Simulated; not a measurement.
**SiC (F-43m): Ag_Si, q = +1**

Wanted: the geometry of Ag_Si at charge +1 in SiC (F-43m), and the states that it brings. We take a cell of 54 host atoms with 1 Si taken out and 1 Ag put in.

Method: plane-wave PAW DFT, r2SCAN; relaxation and single points of a defect supercell at fixed charge in a uniform background.

## 1. The structure

The cell holds 54 atoms: 26 Si, 27 C and 1 Ag. Its edges and angles: a = 9.242 Å, b = 9.242 Å, c = 9.242 Å, α = 60.0°, β = 60.0°, γ = 60.0°. It derives from SiC (space group F-43m). Nearest the centre at fractional (0.333, 0.667, 0.667): Ag35 at 0.00 Å, C30 at 1.89 Å, C34 at 1.89 Å, C36 at 1.89 Å, C18 at 1.89 Å, Si25 at 3.08 Å, Si23 at 3.08 Å, Si13 at 3.08 Å. The cell carries charge +1.

The host's dielectric constants go in as inputs: 7.06 for the electrons alone, 10.43 with the ions, computed on the host (DFPT, PBEsol, on the r2SCAN cell), and a cell off the functional's own equilibrium shifts the ionic part.

The cell's shortest repeat is 9.2 Å.

Spin is on, and the cell's moment is fixed at 2 μB.

## 2. Relaxing the atoms, r2SCAN

Random displacements of about 0.05 Å break the site symmetry at the start, so that the relaxation can reach a distorted minimum if there is one. Forces are taken on a 2×2×2 shifted mesh. The cell holds 1 electron fewer than the neutral one, with a uniform background that keeps it neutral on the whole. The moment is locked at 2 μB to get this spin state; other moments, where tried, are runs of their own.

The input, qp1_M2.relax/input.yaml:

```yaml
crystal:
  lattice:
    - [0.0, 6.53488873, 6.53488873]
    - [6.53488873, 0.0, 6.53488873]
    - [6.53488873, 6.53488873, 0.0]
  atoms:
    - { symbol: Si, position: [0.0, 0.0, 0.0] }
    - { symbol: C, position: [0.08333333, 0.08333333, 0.08333333] }
    - { symbol: Si, position: [0.0, 0.0, 0.33333333] }
    - { symbol: C, position: [0.08333333, 0.08333333, 0.41666667] }
    - { symbol: Si, position: [0.0, 0.0, 0.66666667] }
    - { symbol: C, position: [0.08333333, 0.08333333, 0.75] }
    - { symbol: Si, position: [0.0, 0.33333333, 0.0] }
    - { symbol: C, position: [0.08333333, 0.41666667, 0.08333333] }
    - { symbol: Si, position: [0.0, 0.33333333, 0.33333333] }
    - { symbol: C, position: [0.08333333, 0.41666667, 0.41666667] }
    - { symbol: Si, position: [0.0, 0.33333333, 0.66666667] }
    - { symbol: C, position: [0.08333333, 0.41666667, 0.75] }
    - { symbol: Si, position: [0.0, 0.66666667, 0.0] }
    - { symbol: C, position: [0.08333333, 0.75, 0.08333333] }
    - { symbol: Si, position: [0.0, 0.66666667, 0.33333333] }
    - { symbol: C, position: [0.08333333, 0.75, 0.41666667] }
    - { symbol: Si, position: [0.0, 0.66666667, 0.66666667] }
    - { symbol: C, position: [0.08333333, 0.75, 0.75] }
    - { symbol: Si, position: [0.33333333, 0.0, 0.0] }
    - { symbol: C, position: [0.41666667, 0.08333333, 0.08333333] }
    - { symbol: Si, position: [0.33333333, 0.0, 0.33333333] }
    - { symbol: C, position: [0.41666667, 0.08333333, 0.41666667] }
    - { symbol: Si, position: [0.33333333, 0.0, 0.66666667] }
    - { symbol: C, position: [0.41666667, 0.08333333, 0.75] }
    - { symbol: Si, position: [0.33333333, 0.33333333, 0.0] }
    - { symbol: C, position: [0.41666667, 0.41666667, 0.08333333] }
    - { symbol: Si, position: [0.33333333, 0.33333333, 0.33333333] }
    - { symbol: C, position: [0.41666667, 0.41666667, 0.41666667] }
    - { symbol: Si, position: [0.33333333, 0.33333333, 0.66666667] }
    - { symbol: C, position: [0.41666667, 0.41666667, 0.75] }
    - { symbol: Si, position: [0.33333333, 0.66666667, 0.0] }
    - { symbol: C, position: [0.41666667, 0.75, 0.08333333] }
    - { symbol: Si, position: [0.33333333, 0.66666667, 0.33333333] }
    - { symbol: C, position: [0.41666667, 0.75, 0.41666667] }
    - { symbol: Ag, position: [0.33333333, 0.66666667, 0.66666667] }
    - { symbol: C, position: [0.41666667, 0.75, 0.75] }
    - { symbol: Si, position: [0.66666667, 0.0, 0.0] }
    - { symbol: C, position: [0.75, 0.08333333, 0.08333333] }
    - { symbol: Si, position: [0.66666667, 0.0, 0.33333333] }
    - { symbol: C, position: [0.75, 0.08333333, 0.41666667] }
    - { symbol: Si, position: [0.66666667, 0.0, 0.66666667] }
    - { symbol: C, position: [0.75, 0.08333333, 0.75] }
    - { symbol: Si, position: [0.66666667, 0.33333333, 0.0] }
    - { symbol: C, position: [0.75, 0.41666667, 0.08333333] }
    - { symbol: Si, position: [0.66666667, 0.33333333, 0.33333333] }
    - { symbol: C, position: [0.75, 0.41666667, 0.41666667] }
    - { symbol: Si, position: [0.66666667, 0.33333333, 0.66666667] }
    - { symbol: C, position: [0.75, 0.41666667, 0.75] }
    - { symbol: Si, position: [0.66666667, 0.66666667, 0.0] }
    - { symbol: C, position: [0.75, 0.75, 0.08333333] }
    - { symbol: Si, position: [0.66666667, 0.66666667, 0.33333333] }
    - { symbol: C, position: [0.75, 0.75, 0.41666667] }
    - { symbol: Si, position: [0.66666667, 0.66666667, 0.66666667] }
    - { symbol: C, position: [0.75, 0.75, 0.75] }
  host:
    repeats: [3, 3, 3]
    atoms:
      - { symbol: Si, position: [0.0, 0.0, 0.0] }
      - { symbol: C, position: [0.25, 0.25, 0.25] }
total_charge: 1
basis:
  ecutwfc: 500
  xc_grid: 2
hamiltonian:
  xc: r2scan
  pseudopotentials: { kind: paw, paw: { folder: soft_1 } }
kpoints:
  mp_grid: { grid: [2, 2, 2], shift: [0.5, 0.5, 0.5] }
magnetization:
  spin_polarized: true
  initial_magnetization: 2
  spin_locking: { lock_magnetization: hard }
scf:
  occupations: { method: fixed }
  max_iter: 60
output:
  forces: true
  charged_corrections:
    epsilon: 7.06
    static_epsilon: 10.43
    defect_position: [0.333333, 0.666667, 0.666667]
relax:
  f_tol: 0.02
  max_steps: 80
  random_displacement: { amplitude: 0.05, seed: 1656 }
checkpoint:
  write: "../qp1_M2.relax.run"
  compress: false
  write_wavefunctions: true
  write_every: 100000
```

Command:

```console
$ dft run input.yaml --threads 4 --pin off --max-ram 7536MiB --backend cpu --events-out ev --progress --plain --runs-dir out
```

Numbers of over 12 decimals in the logs are rounded to 6 here.

What it wrote:

```text
[... repeated set-up lines and file paths are left out, and long positions are rounded to six places ...]
Warning: This run holds its total moment fixed (magnetization.spin_locking.lock_magnetization: hard) and mixes its density by anderson or broyden (scf.mixing.algorithm, typed or taken by auto). [...]
Engine: dft, aarch64-unknown-linux-gnu
Pseudopotentials: kind: paw
Pseudopotential: Si, paw, valence charge 4, recommended cutoff 500 eV (meta_gga), soft_1/Si.paw
Pseudopotential: C, paw, valence charge 4, recommended cutoff 500 eV (meta_gga), soft_1/C.paw
Pseudopotential: Ag, paw, valence charge 19, recommended cutoff 500 eV (meta_gga), soft_1/Ag.paw
Functional definition: r2SCAN
  parameter k0 = 0.174
  parameter k1 = 0.065
  parameter a1 = 4.9479
  exchange = r2scan_x(k0 = k0, k1 = k1, a1 = a1)
  correlation = r2scan_c
Crystal: 54 atoms, lattice volume = 558.142 Å³
Basis set: ecut = 500 eV, 14163 PW (Γ), exchange–correlation on 144×144×144 points (8 copies of the dense FFT grid, shifted against one another)
Bands: 170, of which v1, the nominal top of the filled ones, is band 115 counted from 1 (114 counted from 0)
Symmetry: 1 space group operations
k-points: 4 of 8 (time reversal used)
Non-local potential: Si, projectors of the file, l = 0: 2, l = 1: 2, l = 2: 1
Non-local potential: C, projectors of the file, l = 0: 2, l = 1: 2, l = 2: 1
Non-local potential: Ag, projectors of the file, l = 0: 3, l = 1: 2, l = 2: 2, l = 3: 1
PAW form: soft (Blöchl's): semilocal exchange-correlation on the pseudo side does not see the compensation charge
PAW frozen core: Si, regenerated for the run's functional (the file was generated under x = pbe(κ = 0.804, μ = 0.219515), c = pbe(β = 0.066725))
PAW frozen core: C, regenerated for the run's functional (the file was generated under x = pbe(κ = 0.804, μ = 0.219515), c = pbe(β = 0.066725))
PAW frozen core: Ag, regenerated for the run's functional (the file was generated under x = pbe(κ = 0.804, μ = 0.219515), c = pbe(β = 0.066725))
PAW one-centre angular grid: Si, 302 points (default); XC on 160 Gauss nodes
PAW one-centre angular grid: C, 302 points (default); XC on 219 of its mesh's 2255 points in the sphere
PAW one-centre angular grid: Ag, 590 points (default); XC on 160 Gauss nodes
Initial density: superposition of atomic densities (chi_scale 0.1, normalization cell)
Starting moments: Σ|m| = 2 μB on 54 of 54 sites
Initial wavefunctions: pseudopotential atomic-orbital guess
Functional: x = r2scan, c = r2scan; τ floored in thin density (d = 2e-4 eV/Å³)
SCF iter   1: F=—  HF=-31071.567548 eV  |F-HF|=—  |Δ(HF+E_count)|=         —  Δρ=8.13e-2 (↑7.51e-2 ↓8.13e-2)  dr2=1.74e2  dr2_τ=3.99e0  dr2_m=4.83e-1  M=2.000 μB ∫|m|=2.007 μB  β_m=1.20  ethr=3.10e-3  ⟨swp⟩=5.0  Hψ=4684  notcnv=0  defer=412
preconditioner: auto → Resta (q_TF=auto, 2.354 Å⁻¹)  ε∞=4.0  [insulator: Δε(μ)=0.050 eV  Ē_g=13.505 eV  n_scr=112 (ndim 8)  ℏωp=23.4 eV  f_vac=0.000  ε∞_Penn≈4.0]
spin=Collinear: Resta preconditioning applied to the charge; magnetization (m = ρ↑ − ρ↓) channel mixes plain (no charge-response kernel on spin).
SCF iter   2: F=—  HF=-31038.726621 eV  |F-HF|=—  |Δ(HF+E_count)|=    3.28e1  Δρ=4.30e-2 (↑4.30e-2 ↓4.22e-2)  dr2=4.73e1  dr2_τ=2.84e-1  dr2_m=1.57e-1  M=2.000 μB ∫|m|=2.046 μB  β_m=1.20  ethr=3.10e-3  ⟨swp⟩=3.0  Hψ=2406  notcnv=0  defer=418  κ⁻¹=1.0e0(r=1)
SCF iter   3: F=—  HF=-31030.367952 eV  |F-HF|=—  |Δ(HF+E_count)|=    8.36e0  Δρ=2.05e-2 (↑2.05e-2 ↓2.01e-2)  dr2=8.34e0  dr2_τ=3.24e-2  dr2_m=3.83e-2  M=2.000 μB ∫|m|=2.107 μB  β_m=1.20  ethr=3.10e-3  ⟨swp⟩=2.6  Hψ=2347  notcnv=0  defer=419  κ⁻¹=1.2e-1(r=2)
SCF iter   4: F=—  HF=-31030.308244 eV  |F-HF|=—  |Δ(HF+E_count)|=   5.97e-2  Δρ=1.06e-2 (↑1.06e-2 ↓1.06e-2)  dr2=1.47e0  dr2_τ=8.47e-3  dr2_m=4.92e-3  M=2.000 μB ∫|m|=2.132 μB  β_m=1.20  ethr=3.10e-3  ⟨swp⟩=2.8  Hψ=1806  notcnv=0  defer=419  κ⁻¹=8.2e-3(r=3)
SCF iter   5: F=—  HF=-31030.527896 eV  |F-HF|=—  |Δ(HF+E_count)|=   2.20e-1  Δρ=5.68e-3 (↑5.62e-3 ↓5.68e-3)  dr2=4.14e-1  dr2_τ=2.46e-3  dr2_m=1.89e-3  M=2.000 μB ∫|m|=2.101 μB  β_m=1.20  ethr=6.39e-4  ⟨swp⟩=2.0  Hψ=980  notcnv=0  defer=423  κ⁻¹=2.4e-3(r=4)
SCF iter   6: F=—  HF=-31030.593056 eV  |F-HF|=—  |Δ(HF+E_count)|=   6.52e-2  Δρ=1.09e-3 (↑1.08e-3 ↓1.09e-3)  dr2=1.59e-2  dr2_τ=2.20e-4  dr2_m=1.17e-3  M=2.000 μB ∫|m|=2.092 μB  β_m=1.20  ethr=1.80e-4  ⟨swp⟩=3.0  Hψ=1867  notcnv=0  defer=424  κ⁻¹=2.8e-4(r=5)
SCF iter   7: F=—  HF=-31030.597423 eV  |F-HF|=—  |Δ(HF+E_count)|=   4.37e-3  Δρ=6.12e-4 (↑5.95e-4 ↓6.12e-4)  dr2=5.22e-3  dr2_τ=4.00e-5  dr2_m=2.45e-5  M=2.000 μB ∫|m|=2.099 μB  β_m=1.20  ethr=6.90e-6  ⟨swp⟩=2.0  Hψ=1747  notcnv=0  defer=424  κ⁻¹=3.3e-5(r=6)
SCF iter   8: F=—  HF=-31030.598307 eV  |F-HF|=—  |Δ(HF+E_count)|=   8.84e-4  Δρ=3.20e-4 (↑3.11e-4 ↓3.20e-4)  dr2=1.12e-3  dr2_τ=1.22e-5  dr2_m=8.13e-6  M=2.000 μB ∫|m|=2.103 μB  β_m=1.20  ethr=2.27e-6  ⟨swp⟩=2.8  Hψ=2239  notcnv=0  defer=424  κ⁻¹=4.2e-6(r=7)
SCF iter   9: F=—  HF=-31030.598810 eV  |F-HF|=—  |Δ(HF+E_count)|=   5.04e-4  Δρ=1.10e-4 (↑1.04e-4 ↓1.10e-4)  dr2=1.83e-4  dr2_τ=1.14e-6  dr2_m=6.76e-7  M=2.000 μB ∫|m|=2.102 μB  β_m=1.20  ethr=4.86e-7  ⟨swp⟩=2.9  Hψ=2041  notcnv=0  defer=424  κ⁻¹=1.0e-6(r=8)
SCF iter  10: F=—  HF=-31030.598884 eV  |F-HF|=—  |Δ(HF+E_count)|=   7.39e-5  Δρ=3.11e-5 (↑3.01e-5 ↓3.11e-5)  dr2=1.34e-5  dr2_τ=1.99e-7  dr2_m=5.36e-7  M=2.000 μB ∫|m|=2.101 μB  β_m=1.20  ethr=7.95e-8  ⟨swp⟩=2.2  Hψ=1906  notcnv=0  defer=424  κ⁻¹=6.0e-7(r=8)
SCF iter  11: F=-31030.598885 eV  HF=-31030.598886 eV  |F-HF|=1.42e-6  |Δ(HF+E_count)|=   2.28e-6  Δρ=1.59e-5 (↑1.59e-5 ↓1.55e-5)  dr2=3.96e-6  dr2_τ=2.87e-8  dr2_m=1.35e-8  M=2.000 μB ∫|m|=2.101 μB  ethr=4.35e-9  ⟨swp⟩=4.0  Hψ=3690  notcnv=0
SCF 1 converged in 11 iterations: F = -31030.598885 eV  dr2 = 3.96e-6
  greatest PAW one-centre occupation: 1.005 electrons in one spin orbital (limit 2), on the Ag atom at site 34 (counted from 0), in its partial waves of l = 0
relax step   1: F+E_penalty+E_count = -31030.59888499 eV  Δ(F+E_penalty+E_count) = +0.000e0 eV  max|allowed force component| = 4.141e0 eV/Å  Δτ_max = 0.0000 Å  (11 SCF iters, dr2 threshold 1.00e-5 eV, accepted)
[... the SCF cycles and remarks between the steps are left out from here to the last step ...]
relax step   2: F+E_penalty+E_count = -31033.39119891 eV  Δ(F+E_penalty+E_count) = -2.792e0 eV  max|allowed force component| = 1.785e0 eV/Å  Δτ_max = 0.1413 Å  (8 SCF iters, dr2 threshold 1.00e-4 eV, accepted)
relax step   3: F+E_penalty+E_count = -31034.13372510 eV  Δ(F+E_penalty+E_count) = -7.425e-1 eV  max|allowed force component| = 2.090e-1 eV/Å  Δτ_max = 0.1264 Å  (8 SCF iters, dr2 threshold 1.00e-4 eV, accepted)
relax step   4: F+E_penalty+E_count = -31034.13846523 eV  Δ(F+E_penalty+E_count) = -4.740e-3 eV  max|allowed force component| = 1.029e-1 eV/Å  Δτ_max = 0.0179 Å  (8 SCF iters, dr2 threshold 2.73e-6 eV, accepted)
relax step   5: F+E_penalty+E_count = -31034.14278169 eV  Δ(F+E_penalty+E_count) = -4.316e-3 eV  max|allowed force component| = 9.092e-3 eV/Å  Δτ_max = 0.0057 Å  (8 SCF iters, dr2 threshold 6.62e-7 eV, accepted)
iter 1 solved again at ethr=3.07e-11 eV; its pass at ethr=3.10e-3 eV (dr2=7.07e-8 eV) is discarded
SCF iter   1: F=—  HF=-31034.142782 eV  |F-HF|=—  |Δ(HF+E_count)|=         —  Δρ=2.33e-6 (↑2.33e-6 ↓1.86e-6)  dr2=7.07e-8  dr2_τ=7.79e-10  dr2_m=3.75e-9  M=2.000 μB ∫|m|=2.127 μB  β_m=1.20  ethr=3.07e-11  ⟨swp⟩=1.0  Hψ=3192  notcnv=0  defer=400
SCF iter   2: F=—  HF=-31034.142782 eV  |F-HF|=—  |Δ(HF+E_count)|=   1.82e-8  Δρ=2.04e-6 (↑2.04e-6 ↓1.43e-6)  dr2=5.21e-8  dr2_τ=4.76e-10  dr2_m=2.63e-9  M=2.000 μB ∫|m|=2.127 μB  β_m=1.20  ethr=3.07e-11  ⟨swp⟩=2.0  Hψ=3862  notcnv=0  κ⁻¹=1.0e0(r=1)
SCF iter   3: F=-31034.142782 eV  HF=-31034.142782 eV  |F-HF|=0.00e0  |Δ(HF+E_count)|=   2.14e-8  Δρ=1.33e-6 (↑1.33e-6 ↓9.00e-7)  dr2=2.31e-8  dr2_τ=1.56e-10  dr2_m=6.59e-10  M=2.000 μB ∫|m|=2.127 μB  ethr=2.26e-11  ⟨swp⟩=4.0  Hψ=3742  notcnv=0
SCF 6 converged in 3 iterations: F = -31034.142782 eV  dr2 = 2.31e-8
relax step   6: F+E_penalty+E_count = -31034.14278172 eV  Δ(F+E_penalty+E_count) = -2.996e-8 eV  max|allowed force component| = 9.085e-3 eV/Å  Δτ_max = 0.0000 Å  (3 SCF iters, accepted)
NSCF: frozen V_eff on 4 k-points
the band table was solved once a step of the walk had ended and its energy, with any forces and stress, was formed, with the checks that follow a solve (7849 applications of the Hamiltonian). They found nothing against the state; [...]
iter 1 solved again at ethr=1.00e-11 eV; its pass at ethr=3.10e-3 eV (dr2=2.31e-8 eV) is discarded
SCF iter   1: F=—  HF=-31034.142782 eV  |F-HF|=—  |Δ(HF+E_count)|=         —  Δρ=1.33e-6 (↑1.33e-6 ↓9.00e-7)  dr2=2.30e-8  dr2_τ=1.56e-10  dr2_m=6.57e-10  M=2.000 μB ∫|m|=2.127 μB  β_m=1.20  ethr=1.00e-11  ⟨swp⟩=1.0  Hψ=3792  notcnv=0
SCF iter   2: F=-31034.142782 eV  HF=-31034.142782 eV  |F-HF|=1.72e-9  |Δ(HF+E_count)|=   3.22e-9  Δρ=1.00e-6 (↑1.00e-6 ↓7.55e-7)  dr2=1.33e-8  dr2_τ=8.35e-11  dr2_m=2.43e-10  M=2.000 μB ∫|m|=2.127 μB  ethr=1.00e-11  ⟨swp⟩=3.0  Hψ=2853  notcnv=0
SCF 7 converged in 2 iterations: F = -31034.142782 eV  dr2 = 1.33e-8
NSCF: frozen V_eff on 4 k-points
the band table was solved once a step of the walk had ended and its energy, with any forces and stress, was formed, with the checks that follow a solve (5019 applications of the Hamiltonian). They found nothing against the state; [...]
SCF converged after 2 iterations
Stability not checked: this state was not tested for a lower state beside it, because the mixer in use, unlike msr1, does not test its closes by its own steps (another_mixer; see scf.mixing.algorithm and scf.lower_state_search)
Magnetization: 2.0000 μB (116.0000 up, 114.0000 down)
Absolute magnetization: 2.1338 μB (∫|ρ↑−ρ↓|, with the PAW one-centre terms)
Spin contamination: 0.0272 ħ² per cell (⟨S²⟩ above its minimum at these occupations)
Per-site moments (μB) at R_I (Å): [(-1.2866476918155153e-5, 0.777414), (0.000718127, 0.775889), (5.018470824981325e-5, 0.777438), [... 51 left out ...]
Free energy (F): -31034.142782 eV
Harris-Foulkes:  -31034.142782 eV  (|F-HF|=1.72e-9)
Internal energy: -31034.142782 eV  (E = F + TS)
E sigma→0 (E₀):  -31034.142782 eV
Fermi energy:    10.115541 (↑ 10.322482, ↓ 9.404860) eV
--- Per-component energies (eV) ---
  E_band       = 316.455813
  E_kinetic    = 4021.562082
  E_local      = -6447.287244  (includes V_loc(G=0)·N_el)
  E_nonlocal   = 1200.835994
  E_hartree    = 2742.625478
  E_xc         = -2826.797568
  E_vxc        = -3337.450081  (∫ρ·V_xc dr)
  E_paw        = -20194.261174  (= ΣΔE_a)
  E_vpaw       = -767.822407  (= ΣTr[D̂ρ^β])
  E_aug_tail   = 0.000530  (compensation charges beyond the density's cutoff)
  E_vtau       = 161.365817  (kinetic-family band-sum trace: ∫τ·v_τ [+ j·A + Jᵃ·Aᵃ] dr)
  E_ewald      = -9527.655419
  E_core_change = -3.165461  (= ΣΔE_core)
  E_smearing   = -0.000000  (= −TS)
  E_closure    = -0.000000  (closes the sum)
  E_deformation_potential = 18.312520  (in the stress; not in F)
  Σ components = -31034.142782   (vs F -31034.142782, Δ=0.00e0)
--- Forces (eV/Å), atoms counted from 1 ---
  atom   1  Si    -0.00183669     0.00108909     0.00110576
  atom   2  C      0.00028457    -0.00110356    -0.00000957
  [... 2 atoms left out ...]
  atom   5  Si    -0.00790373     0.00325613     0.00227484
  [... 7 atoms left out ...]
  atom  13  Si     0.00214054     0.00031476     0.00264765
  [... 4 atoms left out ...]
  atom  18  C     -0.00046827    -0.00532335     0.00090104
  [... 4 atoms left out ...]
  atom  23  Si    -0.00173388    -0.00224805    -0.00019605
  [... 6 atoms left out ...]
  atom  30  C     -0.00475425     0.00388030    -0.00596941
  atom  31  Si    -0.00056799    -0.00204276    -0.00232944
  [... 2 atoms left out ...]
  atom  34  C     -0.00071785    -0.00432922    -0.00067873
  atom  35  Ag     0.00270702     0.00709663     0.00564809
  atom  36  C     -0.00149892    -0.00587734    -0.00246869
  [... 16 atoms left out ...]
  atom  53  Si    -0.00414902     0.00047883     0.00115348
  [... 1 atom left out ...]
  max |Σ_I F_I| component: 1.02e-2 eV/Å
--- Charged-cell corrections in eV (Makov–Payne, q = +1.000 e, ε = 10.430) ---
  F (periodic)     = -31034.142782  (uncorrected; the corrections below are reported, never added to it)
  E_corr1          = +0.242156  (monopole, q²α_M/2εL)
  F Makov-Payne    = -31033.900626  (F + E_corr1; no measured alignment; for a localised charge, not one spread in a band: unchecked)
  no potential alignment in this run, which stands beside a crystal: run the host's input off dft write-host-input, and read the two finished runs by dft place-levels (neither reads a slab, a wire or a sheet, whose cell leaves a vacuum)
--- Band table (eV; the first three rows and the last of 8) ---
  k-point 0 ↑: bands = ["-85.5493", "-48.1525", "-48.1295", "-48.0890", [... 162 left out ...] "18.5976", "18.6167", "18.6188", "18.6409"]
  k-point 1 ↑: bands = ["-85.5493", "-48.1525", "-48.1295", "-48.0890", [... 162 left out ...] "18.3342", "18.3796", "18.4215", "18.5896"]
  [... further k-points left out ...]
--- Relaxed structure (6 steps of the walk, 6 accepted, 0 SCFs on fresh bases) ---
  F+E_penalty+E_count = -31034.14278172 eV   max|allowed force component| = 9.085e-3 eV/Å
  atoms:
    - { symbol: Si, position: [0.000487, -0.000842, 0.000589] }
    - { symbol: C, position: [0.084061, 0.082377, 0.083721] }
    [... 2 atoms left out ...]
    - { symbol: Si, position: [-0.000178, 0.003251, 0.665518] }
    [... 7 atoms left out ...]
    - { symbol: Si, position: [-0.000587, 0.664176, 0.004937] }
    [... 4 atoms left out ...]
    - { symbol: C, position: [0.053598, 0.758044, 0.760685] }
    [... 4 atoms left out ...]
    - { symbol: Si, position: [0.332907, 0.003155, 0.665881] }
    [... 6 atoms left out ...]
    - { symbol: C, position: [0.426755, 0.385625, 0.759766] }
    - { symbol: Si, position: [0.332891, 0.664919, 0.004276] }
    [... 2 atoms left out ...]
    - { symbol: C, position: [0.427685, 0.758052, 0.386619] }
    - { symbol: Ag, position: [0.334340, 0.666255, 0.667392] }
    - { symbol: C, position: [0.427895, 0.759549, 0.760864] }
    [... 16 atoms left out ...]
    - { symbol: Si, position: [0.671298, 0.664923, 0.665857] }
    [... 1 atom left out ...]
```

The job ended after 5.2 min (4 threads of Arm Neoverse V2, shared host; peak memory 3.4 GiB).

Relaxation path:

| step | energy less that of the first step (eV) | largest force component (eV/Å) |
| --- | --- | --- |
| 1 | 0.0000 | 4.1405 |
| 2 | -2.7923 | 1.7849 |
| 3 | -3.5348 | 0.2090 |
| 4 | -3.5396 | 0.1029 |
| 5 | -3.5439 | 0.0091 |
| 6 | -3.5439 | 0.0091 |

The atoms that moved most (Å, from the sites as typed, ahead of the random displacement, the mean shift of all atoms taken out):

| atom | dx | dy | dz | length |
| --- | --- | --- | --- | --- |
| C36 | 0.137 | 0.138 | 0.138 | 0.238 |
| C18 | 0.126 | -0.131 | -0.140 | 0.230 |
| C34 | -0.140 | -0.131 | 0.126 | 0.230 |
| C30 | -0.135 | 0.123 | -0.135 | 0.227 |
| Si29 | -0.021 | -0.026 | -0.021 | 0.040 |
| Si25 | 0.025 | 0.017 | -0.018 | 0.036 |
| Si17 | -0.021 | -0.020 | -0.020 | 0.035 |
| Si47 | -0.018 | 0.017 | 0.025 | 0.035 |

The largest force component ends at 0.0091 eV/Å, within the tolerance of 0.02 eV/Å. The energy fell by 3.54 eV, counted from the randomly displaced start.

Neighbours of Ag35 at the end:

| atom | distance (Å) |
| --- | --- |
| C36 | 2.115 |
| C30 | 2.118 |
| C18 | 2.119 |
| C34 | 2.119 |
| Si23 | 3.100 |
| Si31 | 3.101 |
| Si53 | 3.101 |
| Si5 | 3.103 |
| Si21 | 3.103 |
| Si25 | 3.106 |
| Si47 | 3.106 |
| Si13 | 3.107 |
| Si51 | 3.108 |
| Si17 | 3.116 |
| Si33 | 3.116 |
| Si29 | 3.119 |

[end of part 1 of 2]

[Logs are printed without paths, hosts, clocks, repeated set-up lines and the standing remarks that a program may print on its own settings, such as how far it seeks lower states.]

[Hosts, paths, dates, database ids (printed as entryN), source tags and the programs' standing remarks are cut or masked in the printed files.]

[A defect's name tells the site on which it was built; relaxed atoms can leave that site.]

[For some hosts the program warned that the k-mesh of the response run may be too coarse for force constants and the static dielectric constant; such warnings are not shown here.]
